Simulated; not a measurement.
# Magnetic state of MnCu2SnSe4 from several starts

A self-consistent run ends on one state, which hangs on the start. Several orders of MnCu2SnSe4 are therefore started and their energies compared.

Method: LDA with U = 6 eV on Cu d and U = 4 eV on Mn d; plane-wave spin-polarised DFT, collinear, default PAW files, self-consistent single point.

This is a report of a sequence of runs, with most program output left out.

### Step 1. The starting structure

The structure is tetragonal, space group I-42m (No. 121). The conventional cell has a = 5.795 Å, b = 5.795 Å, c = 11.483 Å, α = 90.00°, β = 90.00°, γ = 90.00°. Nearest to Mn lie 4 Se at 2.52 Å. Cu has 4 Se at 2.43 Å nearest. Sn has 4 Se at 2.63 Å nearest. Se has 2 Cu at 2.43 Å and 1 Mn at 2.52 Å and 1 Sn at 2.63 Å nearest. Farther neighbours and most contacts between anions are not listed.

### Step 2. Run 1 (ferro +++)

A self-consistent run from these starting moments shows which magnetic state they lead to.

All moments start parallel, the simplest order.

Contents of input.yaml:

```yaml
crystal:
  lattice:
    - [-2.89735, 2.89735, 5.74141]
    - [2.89735, -2.89735, 5.74141]
    - [2.89735, 2.89735, -5.74141]
  atoms:
    - { symbol: Mn, position: [0.0, 0.0, 0.0], spin: 4.5 }
    - { symbol: Cu, position: [0.25, 0.75, 0.5], spin: 1.0 }
    - { symbol: Cu, position: [0.75, 0.25, 0.5], spin: 1.0 }
    - { symbol: Sn, position: [0.5, 0.5, 0.0] }
    - { symbol: Se, position: [0.377868, 0.894131, 0.0] }
    - { symbol: Se, position: [0.622132, 0.622132, 0.516263] }
    - { symbol: Se, position: [0.105869, 0.105869, 0.483737] }
    - { symbol: Se, position: [0.894131, 0.377868, 0.0] }
magnetization:
  spin_polarized: true
kpoints:
  mp_grid: { grid: [6, 6, 6] }
hamiltonian:
  xc: lda
  hubbard:
    sites:
      - { species: Cu, l: d, u_eff: 6.0 }
      - { species: Mn, l: d, u_eff: 4.0 }
    projectors: ortho-atomic
scf:
  occupations: { method: fermi_dirac, width: 0.1 }
checkpoint:
  write: ground.run
  compress: false
  write_wavefunctions: false
  write_every: 100000
```

Launch:

```bash
$ dft run input.yaml --threads 4 --pin off --max-ram 8192MiB --backend cpu --events-out ev --progress --plain --runs-dir out
```

It took 47 s on 4 threads of Arm Neoverse V2, shared host; peak memory 1.2 GiB; 3.1 min of CPU time.

Site moment by atom:

| atom | site moment (μB) |
| --- | --- |
| Mn1 | 4.31 |
| Cu2 | 0.01 |
| Cu3 | 0.01 |
| Sn4 | 0.02 |
| Se5 | 0.01 |
| Se6 | 0.01 |
| Se7 | 0.01 |
| Se8 | 0.01 |

The run ends ferromagnetic, with moments up to 4.31 μB; some typed moments fell under 0.15 μB.

### Step 3. Start 2: ferri +−−

Now an order with opposed moments, at the same cutoff and smearing.

The shells start from the occupation matrices of the lowest run so far, in the hope that the orders share one orbital state.

Contents of input.yaml:

```yaml
crystal:
  lattice:
    - [-2.89735, 2.89735, 5.74141]
    - [2.89735, -2.89735, 5.74141]
    - [2.89735, 2.89735, -5.74141]
  atoms:
    - { symbol: Mn, position: [0.0, 0.0, 0.0], spin: 4.5 }
    - { symbol: Cu, position: [0.25, 0.75, 0.5], spin: -1.0 }
    - { symbol: Cu, position: [0.75, 0.25, 0.5], spin: -1.0 }
    - { symbol: Sn, position: [0.5, 0.5, 0.0] }
    - { symbol: Se, position: [0.377868, 0.894131, 0.0] }
    - { symbol: Se, position: [0.622132, 0.622132, 0.516263] }
    - { symbol: Se, position: [0.105869, 0.105869, 0.483737] }
    - { symbol: Se, position: [0.894131, 0.377868, 0.0] }
magnetization:
  spin_polarized: true
kpoints:
  mp_grid: { grid: [6, 6, 6] }
hamiltonian:
  xc: lda
  hubbard:
    occupation_matrices:
      a0_more:
        matrix:
          - [0.9921, 0.0, 0.0, 0.0, 0.0]
          - [0.0, 0.9902, 0.0, 0.0, 0.0]
          - [0.0, 0.0, 0.9902, 0.0, 0.0]
          - [0.0, 0.0, 0.0, 0.9971, 0.0]
          - [0.0, 0.0, 0.0, 0.0, 0.9924]
      a0_less:
        matrix:
          - [0.023, 0.0, 0.0, 0.0, 0.0]
          - [0.0, 0.1, 0.0, 0.0, 0.0]
          - [0.0, 0.0, 0.1, 0.0, 0.0]
          - [0.0, 0.0, 0.0, 0.0357, 0.0]
          - [0.0, 0.0, 0.0, 0.0, 0.0901]
      a1_more:
        matrix:
          - [0.9939, 0.0, 0.0, 0.0, 0.0]
          - [0.0, 0.9898, 0.0, 0.0, 0.0]
          - [0.0, 0.0, 0.9898, 0.0, 0.0]
          - [0.0, 0.0, 0.0, 0.9902, -0.0042]
          - [0.0, 0.0, 0.0, -0.0042, 0.9863]
      a1_less:
        matrix:
          - [0.9935, 0.0, 0.0, 0.0, 0.0]
          - [0.0, 0.989, 0.0, 0.0, 0.0]
          - [0.0, 0.0, 0.989, 0.0, 0.0]
          - [0.0, 0.0, 0.0, 0.99, -0.0038]
          - [0.0, 0.0, 0.0, -0.0038, 0.9848]
      a2_more:
        matrix:
          - [0.9939, 0.0, 0.0, 0.0, 0.0]
          - [0.0, 0.9898, 0.0, 0.0, 0.0]
          - [0.0, 0.0, 0.9898, 0.0, 0.0]
          - [0.0, 0.0, 0.0, 0.9902, 0.0042]
          - [0.0, 0.0, 0.0, 0.0042, 0.9863]
      a2_less:
        matrix:
          - [0.9935, 0.0, 0.0, 0.0, 0.0]
          - [0.0, 0.989, 0.0, 0.0, 0.0]
          - [0.0, 0.0, 0.989, 0.0, 0.0]
          - [0.0, 0.0, 0.0, 0.99, 0.0038]
          - [0.0, 0.0, 0.0, 0.0038, 0.9848]
    sites:
      - { site: 0, l: d, u_eff: 4.0, starting_ns: [{ spin: up, occupation_matrix: a0_more }, { spin: down, occupation_matrix: a0_less }] }
      - { site: 1, l: d, u_eff: 6.0, starting_ns: [{ spin: up, occupation_matrix: a1_less }, { spin: down, occupation_matrix: a1_more }] }
      - { site: 2, l: d, u_eff: 6.0, starting_ns: [{ spin: up, occupation_matrix: a2_less }, { spin: down, occupation_matrix: a2_more }] }
    projectors: ortho-atomic
scf:
  occupations: { method: fermi_dirac, width: 0.1 }
  lower_state_search: "off"
checkpoint:
  write: ground.run
  compress: false
  write_wavefunctions: false
  write_every: 100000
```

It took 42 s on 4 threads; peak memory 1.2 GiB.

Site moment by atom:

| atom | site moment (μB) |
| --- | --- |
| Mn1 | 4.31 |
| Cu2 | 0.01 |
| Cu3 | 0.01 |
| Sn4 | 0.02 |
| Se5 | 0.01 |
| Se6 | 0.01 |
| Se7 | 0.01 |
| Se8 | 0.01 |

The run ends ferromagnetic, with moments up to 4.31 μB; some typed moments fell under 0.15 μB.

### Step 4. Run 3 (antiferro q=(0,1/2,0) +−−++−)

Wavevectors q are in fractions of the reciprocal vectors of the first cell as typed.

The shells start from the occupation matrices of the lowest run so far, in the hope that the orders share one orbital state.

This order needs a doubled cell of 16 atoms.

input.yaml, as its differences from that of step 3:

```diff
@@ -3,3 +3,3 @@
     - [-2.89735, 2.89735, 5.74141]
-    - [2.89735, -2.89735, 5.74141]
+    - [5.7947, -5.7947, 11.48282]
     - [2.89735, 2.89735, -5.74141]
@@ -7,9 +7,17 @@
     - { symbol: Mn, position: [0.0, 0.0, 0.0], spin: 4.5 }
-    - { symbol: Cu, position: [0.25, 0.75, 0.5], spin: -1.0 }
-    - { symbol: Cu, position: [0.75, 0.25, 0.5], spin: -1.0 }
-    - { symbol: Sn, position: [0.5, 0.5, 0.0] }
-    - { symbol: Se, position: [0.377868, 0.894131, 0.0] }
-    - { symbol: Se, position: [0.622132, 0.622132, 0.516263] }
-    - { symbol: Se, position: [0.105869, 0.105869, 0.483737] }
-    - { symbol: Se, position: [0.894131, 0.377868, 0.0] }
+    - { symbol: Mn, position: [0.0, 0.5, 0.0], spin: -4.5 }
+    - { symbol: Cu, position: [0.25, 0.375, 0.5], spin: -1.0 }
+    - { symbol: Cu, position: [0.25, 0.875, 0.5], spin: 1.0 }
+    - { symbol: Cu, position: [0.75, 0.125, 0.5], spin: 1.0 }
+    - { symbol: Cu, position: [0.75, 0.625, 0.5], spin: -1.0 }
+    - { symbol: Sn, position: [0.5, 0.25, 0.0] }
+    - { symbol: Sn, position: [0.5, 0.75, 0.0] }
+    - { symbol: Se, position: [0.377868, 0.4470655, 0.0] }
+    - { symbol: Se, position: [0.377868, 0.9470655, 0.0] }
+    - { symbol: Se, position: [0.622132, 0.311066, 0.516263] }
+    - { symbol: Se, position: [0.622132, 0.811066, 0.516263] }
+    - { symbol: Se, position: [0.105869, 0.0529345, 0.483737] }
+    - { symbol: Se, position: [0.105869, 0.5529345, 0.483737] }
+    - { symbol: Se, position: [0.894131, 0.188934, 0.0] }
+    - { symbol: Se, position: [0.894131, 0.688934, 0.0] }
 magnetization:
@@ -17,3 +25,3 @@
 kpoints:
-  mp_grid: { grid: [6, 6, 6] }
+  mp_grid: { grid: [6, 3, 6] }
 hamiltonian:
@@ -66,4 +74,7 @@
       - { site: 0, l: d, u_eff: 4.0, starting_ns: [{ spin: up, occupation_matrix: a0_more }, { spin: down, occupation_matrix: a0_less }] }
-      - { site: 1, l: d, u_eff: 6.0, starting_ns: [{ spin: up, occupation_matrix: a1_less }, { spin: down, occupation_matrix: a1_more }] }
-      - { site: 2, l: d, u_eff: 6.0, starting_ns: [{ spin: up, occupation_matrix: a2_less }, { spin: down, occupation_matrix: a2_more }] }
+      - { site: 1, l: d, u_eff: 4.0, starting_ns: [{ spin: up, occupation_matrix: a0_less }, { spin: down, occupation_matrix: a0_more }] }
+      - { site: 2, l: d, u_eff: 6.0, starting_ns: [{ spin: up, occupation_matrix: a1_less }, { spin: down, occupation_matrix: a1_more }] }
+      - { site: 3, l: d, u_eff: 6.0, starting_ns: [{ spin: up, occupation_matrix: a1_more }, { spin: down, occupation_matrix: a1_less }] }
+      - { site: 4, l: d, u_eff: 6.0, starting_ns: [{ spin: up, occupation_matrix: a2_more }, { spin: down, occupation_matrix: a2_less }] }
+      - { site: 5, l: d, u_eff: 6.0, starting_ns: [{ spin: up, occupation_matrix: a2_less }, { spin: down, occupation_matrix: a2_more }] }
     projectors: ortho-atomic
```

Run time: 2.2 min. Hardware: 4 threads; peak memory 3.6 GiB.

Site moment by atom:

| atom | site moment (μB) |
| --- | --- |
| Mn1 | 4.31 |
| Mn2 | -4.31 |
| Cu3 | -0.01 |
| Cu4 | 0.01 |
| Cu5 | 0.01 |
| Cu6 | -0.01 |
| Sn7 | 0.00 |
| Sn8 | 0.00 |
| Se9 | 0.01 |
| Se10 | -0.01 |
| Se11 | 0.00 |
| Se12 | 0.00 |
| Se13 | -0.01 |
| Se14 | 0.01 |
| Se15 | 0.00 |
| Se16 | 0.00 |

The run ends antiferromagnetic, with moments up to 4.31 μB; some typed moments fell under 0.15 μB, 0.937 meV an atom below the first run in free energy.

### Step 5. Order 4, typed as antiferro q=(0,1/2,0) +−+−+−

The density is converged from the given moments; the state reached depends on that start.

To compare like with like, the orbital state of the lowest run so far is carried over.

This order needs a doubled cell of 16 atoms.

Contents of input.yaml:

```yaml
crystal:
  lattice:
    - [-2.89735, 2.89735, 5.74141]
    - [5.7947, -5.7947, 11.48282]
    - [2.89735, 2.89735, -5.74141]
  atoms:
    - { symbol: Mn, position: [0.0, 0.0, 0.0], spin: 4.5 }
    - { symbol: Mn, position: [0.0, 0.5, 0.0], spin: -4.5 }
    - { symbol: Cu, position: [0.25, 0.375, 0.5], spin: 1.0 }
    - { symbol: Cu, position: [0.25, 0.875, 0.5], spin: -1.0 }
    - { symbol: Cu, position: [0.75, 0.125, 0.5], spin: 1.0 }
    - { symbol: Cu, position: [0.75, 0.625, 0.5], spin: -1.0 }
    - { symbol: Sn, position: [0.5, 0.25, 0.0] }
    - { symbol: Sn, position: [0.5, 0.75, 0.0] }
    - { symbol: Se, position: [0.377868, 0.4470655, 0.0] }
    - { symbol: Se, position: [0.377868, 0.9470655, 0.0] }
    - { symbol: Se, position: [0.622132, 0.311066, 0.516263] }
    - { symbol: Se, position: [0.622132, 0.811066, 0.516263] }
    - { symbol: Se, position: [0.105869, 0.0529345, 0.483737] }
    - { symbol: Se, position: [0.105869, 0.5529345, 0.483737] }
    - { symbol: Se, position: [0.894131, 0.188934, 0.0] }
    - { symbol: Se, position: [0.894131, 0.688934, 0.0] }
magnetization:
  spin_polarized: true
kpoints:
  mp_grid: { grid: [6, 3, 6] }
hamiltonian:
  xc: lda
  hubbard:
    occupation_matrices:
      a0_more:
        matrix:
          - [0.9917, 0.0, 0.0, 0.0, 0.0]
          - [0.0, 0.99, 0.0, 0.0, 0.0]
          - [0.0, 0.0, 0.9899, 0.0, -0.0001]
          - [0.0, 0.0, 0.0, 0.997, 0.0]
          - [0.0, 0.0, -0.0001, 0.0, 0.9922]
      a0_less:
        matrix:
          - [0.0236, -0.0001, 0.0, -0.0002, 0.0]
          - [-0.0001, 0.1017, 0.0, 0.0, 0.0]
          - [0.0, 0.0, 0.1017, 0.0, 0.0001]
          - [-0.0002, 0.0, 0.0, 0.0361, 0.0]
          - [0.0, 0.0, 0.0001, 0.0, 0.0902]
      a1_more:
        matrix:
          - [0.9938, 0.0001, -0.0002, -0.0001, 0.0001]
          - [0.0001, 0.9898, 0.0001, 0.0, -0.0002]
          - [-0.0002, 0.0001, 0.9893, 0.0, 0.0004]
          - [-0.0001, 0.0, 0.0, 0.99, -0.0042]
          - [0.0001, -0.0002, 0.0004, -0.0042, 0.9857]
      a1_less:
        matrix:
          - [0.9936, -0.0001, 0.0002, 0.0001, -0.0001]
          - [-0.0001, 0.989, -0.0001, 0.0, 0.0002]
          - [0.0002, -0.0001, 0.9896, 0.0, -0.0005]
          - [0.0001, 0.0, 0.0, 0.9901, -0.0038]
          - [-0.0001, 0.0002, -0.0005, -0.0038, 0.9854]
      a2_more:
        matrix:
          - [0.9938, 0.0001, 0.0002, -0.0001, -0.0001]
          - [0.0001, 0.9898, -0.0001, 0.0, 0.0002]
          - [0.0002, -0.0001, 0.9893, 0.0, 0.0004]
          - [-0.0001, 0.0, 0.0, 0.99, 0.0042]
          - [-0.0001, 0.0002, 0.0004, 0.0042, 0.9857]
      a2_less:
        matrix:
          - [0.9936, -0.0001, -0.0002, 0.0001, 0.0001]
          - [-0.0001, 0.989, 0.0001, 0.0, -0.0002]
          - [-0.0002, 0.0001, 0.9896, 0.0, -0.0005]
          - [0.0001, 0.0, 0.0, 0.9901, 0.0038]
          - [0.0001, -0.0002, -0.0005, 0.0038, 0.9854]
    sites:
      - { site: 0, l: d, u_eff: 4.0, starting_ns: [{ spin: up, occupation_matrix: a0_more }, { spin: down, occupation_matrix: a0_less }] }
      - { site: 1, l: d, u_eff: 4.0, starting_ns: [{ spin: up, occupation_matrix: a0_less }, { spin: down, occupation_matrix: a0_more }] }
      - { site: 2, l: d, u_eff: 6.0, starting_ns: [{ spin: up, occupation_matrix: a1_more }, { spin: down, occupation_matrix: a1_less }] }
      - { site: 3, l: d, u_eff: 6.0, starting_ns: [{ spin: up, occupation_matrix: a1_less }, { spin: down, occupation_matrix: a1_more }] }
      - { site: 4, l: d, u_eff: 6.0, starting_ns: [{ spin: up, occupation_matrix: a2_more }, { spin: down, occupation_matrix: a2_less }] }
      - { site: 5, l: d, u_eff: 6.0, starting_ns: [{ spin: up, occupation_matrix: a2_less }, { spin: down, occupation_matrix: a2_more }] }
    projectors: ortho-atomic
scf:
  occupations: { method: fermi_dirac, width: 0.1 }
  lower_state_search: "off"
checkpoint:
  write: ground.run
  compress: false
  write_wavefunctions: false
  write_every: 100000
```

Run time: 3.8 min. Hardware: 4 threads; peak memory 5 GiB; 15 min of CPU time.

The run ends antiferromagnetic, with moments up to 4.31 μB; some typed moments fell under 0.15 μB, 0.937 meV an atom below the first run in free energy.

### Step 6. Run 5 (ferro +++)

An open shell under U can end in several orbital states, so this order is run again from the occupation matrices of the lowest run so far.

Contents of input.yaml:

```yaml
crystal:
  lattice:
    - [-2.89735, 2.89735, 5.74141]
    - [2.89735, -2.89735, 5.74141]
    - [2.89735, 2.89735, -5.74141]
  atoms:
    - { symbol: Mn, position: [0.0, 0.0, 0.0], spin: 4.5 }
    - { symbol: Cu, position: [0.25, 0.75, 0.5], spin: 1.0 }
    - { symbol: Cu, position: [0.75, 0.25, 0.5], spin: 1.0 }
    - { symbol: Sn, position: [0.5, 0.5, 0.0] }
    - { symbol: Se, position: [0.377868, 0.894131, 0.0] }
    - { symbol: Se, position: [0.622132, 0.622132, 0.516263] }
    - { symbol: Se, position: [0.105869, 0.105869, 0.483737] }
    - { symbol: Se, position: [0.894131, 0.377868, 0.0] }
magnetization:
  spin_polarized: true
kpoints:
  mp_grid: { grid: [6, 6, 6] }
hamiltonian:
  xc: lda
  hubbard:
    occupation_matrices:
      a0_more:
        matrix:
          - [0.9917, 0.0, 0.0, 0.0, 0.0]
          - [0.0, 0.99, 0.0, 0.0, 0.0]
          - [0.0, 0.0, 0.9899, 0.0, -0.0001]
          - [0.0, 0.0, 0.0, 0.997, 0.0]
          - [0.0, 0.0, -0.0001, 0.0, 0.9922]
      a0_less:
        matrix:
          - [0.0236, -0.0001, 0.0, -0.0002, 0.0]
          - [-0.0001, 0.1017, 0.0, 0.0, 0.0]
          - [0.0, 0.0, 0.1017, 0.0, 0.0001]
          - [-0.0002, 0.0, 0.0, 0.0361, 0.0]
          - [0.0, 0.0, 0.0001, 0.0, 0.0902]
      a1_more:
        matrix:
          - [0.9938, 0.0001, -0.0002, -0.0001, 0.0001]
          - [0.0001, 0.9898, 0.0001, 0.0, -0.0002]
          - [-0.0002, 0.0001, 0.9893, 0.0, 0.0004]
          - [-0.0001, 0.0, 0.0, 0.99, -0.0042]
          - [0.0001, -0.0002, 0.0004, -0.0042, 0.9857]
      a1_less:
        matrix:
          - [0.9936, -0.0001, 0.0002, 0.0001, -0.0001]
          - [-0.0001, 0.989, -0.0001, 0.0, 0.0002]
          - [0.0002, -0.0001, 0.9896, 0.0, -0.0005]
          - [0.0001, 0.0, 0.0, 0.9901, -0.0038]
          - [-0.0001, 0.0002, -0.0005, -0.0038, 0.9854]
      a2_more:
        matrix:
          - [0.9938, 0.0001, 0.0002, -0.0001, -0.0001]
          - [0.0001, 0.9898, -0.0001, 0.0, 0.0002]
          - [0.0002, -0.0001, 0.9893, 0.0, 0.0004]
          - [-0.0001, 0.0, 0.0, 0.99, 0.0042]
          - [-0.0001, 0.0002, 0.0004, 0.0042, 0.9857]
      a2_less:
        matrix:
          - [0.9936, -0.0001, -0.0002, 0.0001, 0.0001]
          - [-0.0001, 0.989, 0.0001, 0.0, -0.0002]
          - [-0.0002, 0.0001, 0.9896, 0.0, -0.0005]
          - [0.0001, 0.0, 0.0, 0.9901, 0.0038]
          - [0.0001, -0.0002, -0.0005, 0.0038, 0.9854]
    sites:
      - { site: 0, l: d, u_eff: 4.0, starting_ns: [{ spin: up, occupation_matrix: a0_more }, { spin: down, occupation_matrix: a0_less }] }
      - { site: 1, l: d, u_eff: 6.0, starting_ns: [{ spin: up, occupation_matrix: a1_more }, { spin: down, occupation_matrix: a1_less }] }
      - { site: 2, l: d, u_eff: 6.0, starting_ns: [{ spin: up, occupation_matrix: a2_more }, { spin: down, occupation_matrix: a2_less }] }
    projectors: ortho-atomic
scf:
  occupations: { method: fermi_dirac, width: 0.1 }
  lower_state_search: "off"
checkpoint:
  write: ground.run
  compress: false
  write_wavefunctions: false
  write_every: 100000
```

It took 90 s on 4 threads; peak memory 1.9 GiB.

The run ends ferromagnetic, with moments up to 4.31 μB; some typed moments fell under 0.15 μB.

It ends on the same state as the earlier run of this order.

### Step 7. Order 6, typed as ferri +−−

The same order again, its shells started from the orbital state of the lowest run.

input.yaml, as its differences from that of step 6:

```diff
@@ -7,4 +7,4 @@
     - { symbol: Mn, position: [0.0, 0.0, 0.0], spin: 4.5 }
-    - { symbol: Cu, position: [0.25, 0.75, 0.5], spin: 1.0 }
-    - { symbol: Cu, position: [0.75, 0.25, 0.5], spin: 1.0 }
+    - { symbol: Cu, position: [0.25, 0.75, 0.5], spin: -1.0 }
+    - { symbol: Cu, position: [0.75, 0.25, 0.5], spin: -1.0 }
     - { symbol: Sn, position: [0.5, 0.5, 0.0] }
@@ -66,4 +66,4 @@
       - { site: 0, l: d, u_eff: 4.0, starting_ns: [{ spin: up, occupation_matrix: a0_more }, { spin: down, occupation_matrix: a0_less }] }
-      - { site: 1, l: d, u_eff: 6.0, starting_ns: [{ spin: up, occupation_matrix: a1_more }, { spin: down, occupation_matrix: a1_less }] }
-      - { site: 2, l: d, u_eff: 6.0, starting_ns: [{ spin: up, occupation_matrix: a2_more }, { spin: down, occupation_matrix: a2_less }] }
+      - { site: 1, l: d, u_eff: 6.0, starting_ns: [{ spin: up, occupation_matrix: a1_less }, { spin: down, occupation_matrix: a1_more }] }
+      - { site: 2, l: d, u_eff: 6.0, starting_ns: [{ spin: up, occupation_matrix: a2_less }, { spin: down, occupation_matrix: a2_more }] }
     projectors: ortho-atomic
```

The job ended after 93 s (4 threads; peak memory 1.9 GiB).

The run ends ferromagnetic, with moments up to 4.31 μB; some typed moments fell under 0.15 μB.

It ends on the same state as the earlier run of this order.

### Step 8. Energies of the orders

Lowest of the starts tried; no proof of the ground state; magnetic atoms are those with over 0.25 μB in the lowest state with moments; «order kept» is no where a typed moment turned over or fell under 0.15 μB. Ranking, by row:

| typed order | final state | order kept | energy over the lowest (meV an atom) | energy (meV a magnetic atom) | largest moment (μB) | net moment (μB a cell) | atoms |
| --- | --- | --- | --- | --- | --- | --- | --- |
| antiferro q=(0,1/2,0) +--++- | antiferromagnetic | no | 0 | 0 | 4.308 | 0 | 16 |
| antiferro q=(0,1/2,0) +-+-+- | antiferromagnetic | no | 0 | 0 | 4.308 | 0 | 16 |
| ferro +++ | ferromagnetic | no | 0.937 | 7.496 | 4.315 | 4.973 | 8 |
| ferri +-- | ferromagnetic | no | 0.937 | 7.496 | 4.315 | 4.973 | 8 |

### Step 9. Outcome

- lowest state found: antiferromagnetic (typed antiferro q=(0,1/2,0) +−−++−)
- largest site moment in that state: 4.31 μB
- net moment a cell in that state: 0 μB
- next state: ferromagnetic, 7.50 meV a magnetic atom higher

What this shows: Of the runs that finished, the antiferromagnetic state from the start «antiferro q=(0,1/2,0) +−−++−» lies lowest, with moments up to 4.31 μB, 7.5 meV a magnetic atom below the next, a ferromagnetic state. These are free energies at a smearing of 0.1 eV.

Caveats: Only free energies at a smearing of 0.1 eV are compared; with states at the Fermi level the differences shift at zero width. Only the starts of this study were tried; further patterns, canted and longer-period orders are not in the ranking. The cell is a computed entry of a database, at its computed volume; whether it is the phase that this substance takes at low temperature was not checked, so the results belong to this structure alone. The program's own search for lower states was off in the run that this rests on.

[Logs and program files are shortened in this print: banners, set-up blocks, solver, clock and traceback lines can be left out without a mark of their own.]

[Logs are printed without paths, hosts, clocks, repeated set-up lines and the standing remarks that a program may print on its own settings, such as how far it seeks lower states.]

[Hosts, paths, dates, database ids (printed as entryN), source tags and the programs' standing remarks are cut or masked in the printed files.]

[Where a cell is said to come from a database of computed structures, the database is the Materials Project.]
